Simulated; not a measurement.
# N_H in MgH2 (Pbcn), charge −2

One charge state (−2) of a substitutional impurity in MgH2 (Pbcn), run in a cell of 96 host atoms with 1 H taken out and 1 N put in.

Method: plane-wave PAW DFT, LDA; relaxation and single points of a defect supercell at fixed charge in a uniform background.

## Step 1: The starting structure

The cell holds 96 atoms: 32 Mg, 63 H and 1 N. Its edges and angles: a = 8.841 Å, b = 10.679 Å, c = 9.686 Å, α = 90.0°, β = 90.0°, γ = 90.0°. It derives from MgH2 (space group Pbcn). Nearest the centre at fractional (0.635, 0.447, 0.539): N68 at 0.00 Å, Mg62 at 1.88 Å, Mg49 at 1.92 Å, Mg87 at 1.97 Å, H81 at 2.45 Å, H65 at 2.63 Å, H84 at 2.67 Å, H96 at 2.67 Å. The cell carries charge −2.

Known beforehand: the electronic dielectric constant, (4.33, 4.44, 4.44), and the static one, (11.73, 11.23, 11.76), computed on the host (DFPT, LDA).

The cell's shortest repeat is 8.8 Å.

## Step 2: Relaxing the atoms, LDA

Each atom starts 0.08 Å or so off its site in a random direction. Forces are taken at one point at (¼, ¼, ¼). The cell holds 2 electrons more than the neutral one, with a uniform background that keeps it neutral on the whole.

File qm2.relax/input.yaml:

```yaml
crystal:
  lattice:
    - [4.42042251, 0.0, 0.0]
    - [0.0, 5.33945801, 0.0]
    - [0.0, 0.0, 4.84296315]
  atoms:
    - { symbol: Mg, position: [0.5, 0.83082507, 0.75] }
    - { symbol: Mg, position: [0.0, 0.66917493, 0.25] }
    - { symbol: Mg, position: [0.5, 0.16917493, 0.25] }
    - { symbol: Mg, position: [0.0, 0.33082507, 0.75] }
    - { symbol: H, position: [0.73034228, 0.89426381, 0.42105885] }
    - { symbol: H, position: [0.23034228, 0.60573619, 0.57894115] }
    - { symbol: H, position: [0.76965772, 0.60573619, 0.92105885] }
    - { symbol: H, position: [0.26965772, 0.89426381, 0.07894115] }
    - { symbol: H, position: [0.73034228, 0.10573619, 0.92105885] }
    - { symbol: H, position: [0.23034228, 0.39426381, 0.07894115] }
    - { symbol: H, position: [0.76965772, 0.39426381, 0.42105885] }
    - { symbol: H, position: [0.26965772, 0.10573619, 0.57894115] }
  supercell: [2, 2, 2]
  defects: [{ substitution: { at: 67, symbol: "N" } }]
total_charge: -2
basis:
  ecutwfc: 420
  xc_grid: 2
hamiltonian:
  xc: lda
kpoints:
  mp_grid: { grid: [1, 1, 1], shift: [0.25, 0.25, 0.25] }
scf:
  occupations: { method: fixed }
  max_iter: 100
output:
  forces: true
  charged_corrections:
    epsilon: [4.33, 4.44, 4.44]
    static_epsilon: [11.73, 11.23, 11.76]
relax:
  f_tol: 0.01
  max_steps: 80
  random_displacement: { amplitude: 0.08, seed: 3376 }
checkpoint:
  write: "../qm2.relax.run"
  compress: false
  write_wavefunctions: true
  write_every: 100000
```

The run is started by

```bash
$ dft run input.yaml --threads 4 --pin off --max-ram 6594MiB --backend cpu --events-out ev --progress --plain --runs-dir out
```

Numbers of over 12 decimals in the logs are rounded to 6 here.

Output:

```text
[... repeated set-up lines and file paths are left out, and long positions are rounded to six places ...]
Engine: dft, aarch64-unknown-linux-gnu
Pseudopotentials: kind: paw
Pseudopotential: Mg, paw, valence charge 10, recommended cutoff 420 eV (normal), Mg.paw
Pseudopotential: H, paw, valence charge 1, recommended cutoff 420 eV (normal), H.paw
Pseudopotential: N, paw, valence charge 5, recommended cutoff 420 eV (normal), N.paw
Functional definition: SPW92
  exchange = slater_x
  correlation = pw_c
Crystal: 96 atoms, lattice volume = 914.455 Å³
Basis set: ecut = 420 eV, 17855 PW (Γ), exchange–correlation on 120×144×144 points (8 copies of the dense FFT grid, shifted against one another)
Bands: 291, of which v1, the nominal top of the filled ones, is band 195 counted from 1 (194 counted from 0)
Symmetry: 1 space group operations
k-points: 1
Non-local potential: Mg, projectors of the file, l = 0: 3, l = 1: 2, l = 2: 1
Non-local potential: H, projectors of the file, l = 0: 2, l = 1: 1
Non-local potential: N, projectors of the file, l = 0: 2, l = 1: 2, l = 2: 1
PAW form: soft (Blöchl's): semilocal exchange-correlation on the pseudo side does not see the compensation charge
PAW frozen core: Mg, regenerated for the run's functional, and the local potential with it (the file was generated under x = pbe(κ = 0.804, μ = 0.219515), c = pbe(β = 0.066725))
PAW frozen core: N, regenerated for the run's functional, and the local potential with it (the file was generated under x = pbe(κ = 0.804, μ = 0.219515), c = pbe(β = 0.066725))
PAW one-centre angular grid: Mg, 110 points (default); XC on 64 Gauss nodes
PAW one-centre angular grid: H, 110 points (default); XC on 64 Gauss nodes
PAW one-centre angular grid: N, 110 points (default); XC on 64 Gauss nodes
Initial density: superposition of atomic densities (neutral atoms scaled as one to the charged cell's electrons: chi_scale 0, normalization atom), corrected by the library's trained network
Initial wavefunctions: pseudopotential atomic-orbital guess
Functional: x = slater, c = lda
SCF iter   1: F=—  HF=-62217.362902 eV  |F-HF|=—  |Δ(HF+E_count)|=         —  Δρ=2.22e-2  dr2=3.99e0  ethr=1.77e-3  ⟨swp⟩=5.0  Hψ=830  notcnv=0  defer=94
preconditioner: auto → Resta (q_TF=auto, 2.367 Å⁻¹)  ε∞=2.7  [insulator: Δε(μ)=2.015 eV  Ē_g=10.967 eV  n_scr=208 (ndim 8)  ℏωp=14.2 eV  f_vac=0.000  ε∞_Penn≈2.7]
SCF iter   2: F=—  HF=-62216.161516 eV  |F-HF|=—  |Δ(HF+E_count)|=    1.20e0  Δρ=1.36e-2  dr2=1.65e0  ethr=1.02e-3  ⟨swp⟩=2.0  Hψ=370  notcnv=0  defer=92
SCF iter   3: F=—  HF=-62215.987878 eV  |F-HF|=—  |Δ(HF+E_count)|=   1.74e-1  Δρ=7.74e-3  dr2=9.10e-1  ethr=4.24e-4  ⟨swp⟩=3.0  Hψ=370  notcnv=0  defer=94
SCF iter   4: F=—  HF=-62215.815768 eV  |F-HF|=—  |Δ(HF+E_count)|=   1.72e-1  Δρ=1.22e-3  dr2=1.40e-2  ethr=2.33e-4  ⟨swp⟩=2.0  Hψ=368  notcnv=0  defer=94
SCF iter   5: F=—  HF=-62215.812328 eV  |F-HF|=—  |Δ(HF+E_count)|=   3.44e-3  Δρ=2.96e-4  dr2=1.19e-3  ethr=3.59e-6  ⟨swp⟩=3.0  Hψ=401  notcnv=0  defer=94
SCF iter   6: F=—  HF=-62215.812608 eV  |F-HF|=—  |Δ(HF+E_count)|=   2.80e-4  Δρ=7.07e-5  dr2=4.92e-5  ethr=3.04e-7  ⟨swp⟩=2.0  Hψ=371  notcnv=0  defer=94
SCF iter   7: F=—  HF=-62215.812607 eV  |F-HF|=—  |Δ(HF+E_count)|=   1.24e-6  Δρ=1.79e-5  dr2=5.46e-6  ethr=1.26e-8  ⟨swp⟩=2.0  Hψ=270  notcnv=0  defer=94
SCF iter   8: F=-62215.812607 eV  HF=-62215.812607 eV  |F-HF|=8.95e-10  |Δ(HF+E_count)|=   1.72e-7  Δρ=3.54e-6  dr2=1.00e-7  ethr=6.41e-10  ⟨swp⟩=5.0  Hψ=740  notcnv=0
SCF 1 converged in 8 iterations: F = -62215.812607 eV  dr2 = 1.00e-7
  greatest PAW one-centre occupation: 1.001 electrons in one spin orbital (limit 2), on the Mg atom at site 61 (counted from 0), in its partial waves of l = 1
relax step   1: F+E_penalty+E_count = -62215.81260691 eV  Δ(F+E_penalty+E_count) = +0.000e0 eV  max|allowed force component| = 2.073e0 eV/Å  Δτ_max = 0.0000 Å  (8 SCF iters, dr2 threshold 2.50e-6 eV, accepted)
[... the SCF cycles and remarks between the steps are left out from here to the last step ...]
relax step   2: F+E_penalty+E_count = -62218.24100761 eV  Δ(F+E_penalty+E_count) = -2.428e0 eV  max|allowed force component| = 1.428e0 eV/Å  Δτ_max = 0.1913 Å  (6 SCF iters, dr2 threshold 1.00e-4 eV, accepted)
relax step   3: F+E_penalty+E_count = -62218.86877706 eV  Δ(F+E_penalty+E_count) = -6.278e-1 eV  max|allowed force component| = 8.857e-1 eV/Å  Δτ_max = 0.1945 Å  (5 SCF iters, dr2 threshold 1.00e-4 eV, accepted)
relax step   4: F+E_penalty+E_count = -62219.22789335 eV  Δ(F+E_penalty+E_count) = -3.591e-1 eV  max|allowed force component| = 3.187e-1 eV/Å  Δτ_max = 0.2000 Å  (5 SCF iters, dr2 threshold 1.00e-4 eV, accepted)
relax step   5: F+E_penalty+E_count = -62219.31065308 eV  Δ(F+E_penalty+E_count) = -8.276e-2 eV  max|allowed force component| = 7.199e-2 eV/Å  Δτ_max = 0.1418 Å  (6 SCF iters, dr2 threshold 1.32e-5 eV, accepted)
relax step   6: F+E_penalty+E_count = -62219.31848389 eV  Δ(F+E_penalty+E_count) = -7.831e-3 eV  max|allowed force component| = 1.856e-2 eV/Å  Δτ_max = 0.0649 Å  (6 SCF iters, dr2 threshold 3.24e-7 eV, accepted)
SCF iter   1: F=—  HF=-62219.319096 eV  |F-HF|=—  |Δ(HF+E_count)|=         —  Δρ=3.92e-4  dr2=1.27e-3  ethr=2.74e-6  ⟨swp⟩=5.0  Hψ=431  notcnv=0  defer=94
SCF iter   2: F=—  HF=-62219.318845 eV  |F-HF|=—  |Δ(HF+E_count)|=   2.51e-4  Δρ=2.04e-4  dr2=3.18e-4  ethr=3.26e-7  ⟨swp⟩=1.0  Hψ=299  notcnv=0  defer=94
SCF iter   3: F=—  HF=-62219.318747 eV  |F-HF|=—  |Δ(HF+E_count)|=   9.82e-5  Δρ=1.63e-5  dr2=2.86e-6  ethr=8.16e-8  ⟨swp⟩=2.0  Hψ=290  notcnv=0  defer=89
SCF iter   4: F=—  HF=-62219.319146 eV  |F-HF|=—  |Δ(HF+E_count)|=   3.99e-4  Δρ=6.45e-6  dr2=3.94e-7  ethr=7.32e-10  ⟨swp⟩=2.0  Hψ=369  notcnv=0  defer=89
SCF iter   5: F=—  HF=-62219.319146 eV  |F-HF|=—  |Δ(HF+E_count)|=   5.01e-8  Δρ=6.79e-6  dr2=5.45e-7  ethr=2.56e-11  ⟨swp⟩=5.0  Hψ=819  notcnv=0
SCF iter   6: F=-62219.319146 eV  HF=-62219.319146 eV  |F-HF|=4.17e-8  |Δ(HF+E_count)|=   9.09e-8  Δρ=2.00e-6  dr2=4.78e-8  ethr=2.56e-11  ⟨swp⟩=2.0  Hψ=759  notcnv=0
SCF 7 converged in 6 iterations: F = -62219.319146 eV  dr2 = 4.78e-8
relax step   7: F+E_penalty+E_count = -62219.31914570 eV  Δ(F+E_penalty+E_count) = -6.618e-4 eV  max|allowed force component| = 5.256e-3 eV/Å  Δτ_max = 0.0090 Å  (6 SCF iters, accepted)
NSCF: frozen V_eff on 1 k-points
the band table was solved once a step of the walk had ended and its energy, with any forces and stress, was formed, with the checks that follow a solve (1356 applications of the Hamiltonian). They found nothing against the state; [...]
SCF converged after 6 iterations
Free energy (F): -62219.319146 eV
Harris-Foulkes:  -62219.319146 eV  (|F-HF|=4.17e-8)
Internal energy: -62219.319146 eV  (E = F + TS)
E sigma→0 (E₀):  -62219.319146 eV
Fermi energy:    3.705536 eV
--- Per-component energies (eV) ---
  E_band       = -11801.069274
  E_kinetic    = 3463.752026
  E_local      = -54563.452594  (includes V_loc(G=0)·N_el)
  E_nonlocal   = 3208.161764
  E_hartree    = 19544.579995
  E_xc         = -1572.220486
  E_vxc        = -2046.230385  (∫ρ·V_xc dr)
  E_paw        = -8816.672601  (= ΣΔE_a)
  E_vpaw       = -952.389504  (= ΣTr[D̂ρ^β])
  E_aug_tail   = -0.076252  (compensation charges beyond the density's cutoff)
  E_ewald      = -23488.286381
  E_core_change = 4.895383  (= ΣΔE_core)
  E_smearing   = -0.000000  (= −TS)
  E_closure    = -0.000000  (closes the sum)
  E_deformation_potential = -21.567162  (in the stress; not in F)
  Σ components = -62219.319146   (vs F -62219.319146, Δ=0.00e0)
--- Forces (eV/Å), atoms counted from 1 ---
  atom   1  Mg     0.00017268    -0.00026714     0.00146318
  atom   2  Mg    -0.00000215    -0.00022931    -0.00034634
  [... 46 atoms left out ...]
  atom  49  Mg    -0.00262847     0.00140404     0.00525591
  [... 12 atoms left out ...]
  atom  62  Mg    -0.00005927    -0.00037340     0.00095309
  [... 2 atoms left out ...]
  atom  65  H      0.00113665     0.00050064     0.00139179
  [... 2 atoms left out ...]
  atom  68  N      0.00283409     0.00146166    -0.00315597
  [... 1 atom left out ...]
  atom  70  H      0.00010554    -0.00127326    -0.00003067
  [... 10 atoms left out ...]
  atom  81  H      0.00247357     0.00270065    -0.00261260
  [... 2 atoms left out ...]
  atom  84  H     -0.00009796     0.00126460     0.00025577
  [... 2 atoms left out ...]
  atom  87  Mg    -0.00222656    -0.00270246    -0.00242481
  [... 6 atoms left out ...]
  atom  94  H      0.00105314     0.00276125     0.00058616
  [... 1 atom left out ...]
  atom  96  H     -0.00119246     0.00102027     0.00118487
  max |Σ_I F_I| component: 3.97e-5 eV/Å
--- Charged-cell corrections in eV (Makov–Payne, q = -2.000 e, ε = [11.730, 11.230, 11.760]) ---
  F (periodic)     = -62219.319146  (uncorrected; the corrections below are reported, never added to it)
  E_corr1          = +0.719187  (monopole, q²α_M/2ε̄L, of the cell on which ε is isotropic)
  F Makov-Payne    = -62218.599958  (F + E_corr1; no measured alignment; for a localised charge, not one spread in a band: unchecked)
  no potential alignment in this run, which stands beside a crystal: run the host's input off dft write-host-input, and read the two finished runs by dft place-levels (neither reads a slab, a wire or a sheet, whose cell leaves a vacuum)
--- Band table (eV) ---
  k-point 0: bands = ["-70.7734", "-70.7500", "-70.7493", "-70.7461", [... 283 left out ...] "13.4720", "13.5988", "13.6428", "13.7005"]
--- Relaxed structure (7 steps of the walk, 7 accepted, 0 SCFs on fresh bases) ---
  F+E_penalty+E_count = -62219.31914570 eV   max|allowed force component| = 5.256e-3 eV/Å
  atoms:
    - { symbol: Mg, position: [0.252453, 0.414883, 0.375905] }
    - { symbol: Mg, position: [-0.001312, 0.336090, 0.127775] }
    [... 46 atoms left out ...]
    - { symbol: Mg, position: [0.732404, 0.423470, 0.378500] }
    [... 12 atoms left out ...]
    - { symbol: Mg, position: [0.500840, 0.347324, 0.616385] }
    [... 2 atoms left out ...]
    - { symbol: H, position: [0.867885, 0.451918, 0.711210] }
    [... 2 atoms left out ...]
    - { symbol: N, position: [0.587333, 0.486549, 0.516370] }
    [... 1 atom left out ...]
    - { symbol: H, position: [0.612349, 0.199817, 0.538668] }
    [... 10 atoms left out ...]
    - { symbol: H, position: [0.878578, 0.552981, 0.460749] }
    [... 2 atoms left out ...]
    - { symbol: H, position: [0.626511, 0.550459, 0.257098] }
    [... 2 atoms left out ...]
    - { symbol: Mg, position: [0.736615, 0.586559, 0.619044] }
    [... 6 atoms left out ...]
    - { symbol: H, position: [0.645472, 0.734877, 0.536838] }
    [... 1 atom left out ...]
    - { symbol: H, position: [0.646860, 0.563978, 0.802022] }
```

Run time: 62 s. Hardware: 4 threads of Arm Neoverse V2, shared host; peak memory 1.6 GiB; 3.9 min of CPU time.

Relaxation path:

```csv
step,energy less that of the first step (eV),largest force component (eV/Å)
1,0.0000,2.0727
2,-2.4284,1.4281
3,-3.0562,0.8857
4,-3.4153,0.3187
5,-3.4980,0.0720
6,-3.5059,0.0186
7,-3.5065,0.0053
```

The atoms that moved most (Å, from the sites as typed, ahead of the random displacement, the mean shift of all atoms taken out):

```csv
atom,dx,dy,dz,length
N68,-0.414,0.417,-0.220,0.627
H33,-0.469,0.276,-0.251,0.599
H94,0.274,0.399,-0.021,0.484
Mg76,0.137,-0.373,0.246,0.467
H84,-0.068,-0.030,-0.310,0.318
H7,-0.168,-0.167,0.013,0.238
H36,-0.121,-0.131,-0.128,0.219
H96,0.112,0.115,0.126,0.204
```

The largest force component ends at 0.0053 eV/Å, within the tolerance of 0.01 eV/Å. The energy fell by 3.51 eV, counted from the randomly displaced start.

Neighbours of N68 at the end:

```csv
atom,distance (Å)
Mg62,1.932
Mg87,1.968
Mg49,1.970
Mg76,2.014
H84,2.625
H94,2.708
H81,2.725
H33,2.749
```

## Step 3: Single point

This run also reports how far each state near the gap is spread.

File qm2.point/input.yaml:

```yaml
crystal:
  checkpoint: "../qm2.relax.run"
  host: checkpoint
total_charge: -2
basis:
  ecutwfc: 420
  xc_grid: 2
hamiltonian:
  xc: lda
kpoints:
  mp_grid: { grid: [1, 1, 1], shift: [0.25, 0.25, 0.25] }
scf:
  occupations: { method: fixed }
  max_iter: 100
output:
  forces: true
  eigenvalues: true
  charged_corrections:
    epsilon: [4.33, 4.44, 4.44]
    static_epsilon: [11.73, 11.23, 11.76]
    defect_position: [0.636154, 0.445534, 0.540094]
  eigenstates: { localisation: true }
  populations: true
checkpoint:
  write: "../qm2.point.run"
  compress: false
  write_wavefunctions: false
  write_every: 100000
```

Output:

```text
[...]
crystal.checkpoint: the structure is that of <dir>, a `relax` run, at its step 7: its result, under lda at a charge of -2 e; 96 atoms read, 0 with a starting moment; no density is read with it (checkpoint.read); crystal.structure_sha256 for this input is
[...]
Crystal: 96 atoms, lattice volume = 914.455 Å³
Basis set: ecut = 420 eV, 17855 PW (Γ), exchange–correlation on 120×144×144 points (8 copies of the dense FFT grid, shifted against one another)
Bands: 291, of which v1, the nominal top of the filled ones, is band 195 counted from 1 (194 counted from 0)
Symmetry: 1 space group operations
[...]
k-points: 1
[...]
SCF iter   1: F=—  HF=-62220.436001 eV  |F-HF|=—  |Δ(HF+E_count)|=         —  Δρ=2.02e-2  dr2=2.01e0  ethr=1.77e-3  ⟨swp⟩=5.0  Hψ=935  notcnv=0  defer=90
[...]
SCF iter   8: F=-62219.319146 eV  HF=-62219.319146 eV  |F-HF|=3.67e-9  |Δ(HF+E_count)|=   1.56e-8  Δρ=1.19e-6  dr2=8.57e-9  ethr=2.56e-11  ⟨swp⟩=16.0  Hψ=2005  notcnv=0
SCF 1 converged in 8 iterations: F = -62219.319146 eV  dr2 = 8.57e-9
[...]
SCF converged after 8 iterations
Free energy (F): -62219.319146 eV
[...]
Internal energy: -62219.319146 eV  (E = F + TS)
E sigma→0 (E₀):  -62219.319146 eV
Fermi energy:    3.705426 eV
[...]
--- Forces (eV/Å), atoms counted from 1 ---
  atom   1  Mg     0.00016558    -0.00027028     0.00145696
  atom   2  Mg    -0.00000118    -0.00023225    -0.00034574
  [... 46 atoms left out ...]
  atom  49  Mg    -0.00272216     0.00145786     0.00534814
  [... 5 atoms left out ...]
  atom  55  H      0.00034687    -0.00114064    -0.00048674
  [... 6 atoms left out ...]
  atom  62  Mg    -0.00000324    -0.00025141     0.00087351
  [... 2 atoms left out ...]
  atom  65  H      0.00113034     0.00050054     0.00138292
  atom  66  H     -0.00135305    -0.00209679     0.00048315
  [... 1 atom left out ...]
  atom  68  N      0.00289369     0.00144669    -0.00316343
  [... 1 atom left out ...]
  atom  70  H      0.00010088    -0.00126275    -0.00002702
  [... 5 atoms left out ...]
  atom  76  Mg    -0.00216560    -0.00203965     0.00225723
  [... 4 atoms left out ...]
  atom  81  H      0.00245446     0.00269273    -0.00260605
  [... 5 atoms left out ...]
  atom  87  Mg    -0.00232041    -0.00277736    -0.00249556
  [... 9 atoms left out ...]
  max |Σ_I F_I| component: 2.35e-6 eV/Å
[...]
F Makov-Payne    = n/a  (the rows are of the electrons' constant alone; dft place-levels tells what screens the charge)
[...]
--- Band table (eV) ---
[...]
--- Löwdin populations: 96 sites ---
  site symbol       q [e]
     0     Mg      8.5864
     1     Mg      8.5888
  [... 46 atoms left out ...]
    48     Mg      8.5799
  [... 5 atoms left out ...]
    54      H      1.6628
  [... 6 atoms left out ...]
    61     Mg      8.5760
  [... 2 atoms left out ...]
    64      H      1.6572
    65      H      1.6665
  [... 1 atom left out ...]
    67      N      6.8757
  [... 1 atom left out ...]
    69      H      1.6598
  [... 5 atoms left out ...]
    75     Mg      8.5652
  [... 4 atoms left out ...]
    80      H      1.6547
  [... 5 atoms left out ...]
    86     Mg      8.5753
  [... 9 atoms left out ...]
  spilling = 0.008542 (of n_electrons = 390.000000)
```

Run time: 16 s. Hardware: 4 threads; peak memory 1.5 GiB; 62 s of CPU time.

From eigenstates.tsv, first k-point; energies on the run's zero. The participation number counts the atoms that a state is spread over, of 96; bands count from 0.

```csv
spin,band,energy (eV),occupation,participation,largest share on,share
both,189,2.182,2.00,44.4,H35,0.05
both,190,2.242,2.00,42.2,H36,0.07
both,191,2.314,2.00,38.3,H35,0.06
both,192,3.371,2.00,3.6,N68,0.51
both,193,3.636,2.00,3.1,N68,0.56
both,194,3.705,2.00,3.0,N68,0.57
both,195,6.263,0.00,79.2,H32,0.02
both,196,6.445,0.00,87.2,H10,0.02
both,197,6.609,0.00,86.3,H60,0.02
both,198,6.754,0.00,81.5,H21,0.02
both,199,6.860,0.00,82.9,H32,0.02
```

Under LDA at one point at (¼, ¼, ¼), the highest filled state is spread over 3 of 96 atoms, and the lowest empty one, 2.56 eV above it, is spread over 79 of 96 atoms.

Löwdin populations of the atoms near the centre, and their excess over far atoms of the same element, which can also hold differences between inequivalent host sites (the log counts sites from 0):

```csv
atom,distance from the centre (Å),electrons,excess
N68,0.64,6.876,-
Mg62,1.76,8.576,-0.015
Mg49,1.80,8.580,-0.011
Mg87,1.90,8.575,-0.016
H81,2.55,1.655,-0.014
Mg76,2.61,8.565,-0.026
H70,2.65,1.660,-0.009
H65,2.65,1.657,-0.012
```

(Continued in part 2 of 2.)

[Logs are printed without paths, hosts, clocks, repeated set-up lines and the standing remarks that a program may print on its own settings, such as how far it seeks lower states.]

[Hosts, paths, dates, database ids (printed as entryN), source tags and the programs' standing remarks are cut or masked in the printed files.]

[A defect's name tells the site on which it was built; relaxed atoms can leave that site.]

[For some hosts the program warned that the k-mesh of the response run may be too coarse for force constants and the static dielectric constant; such warnings are not shown here.]
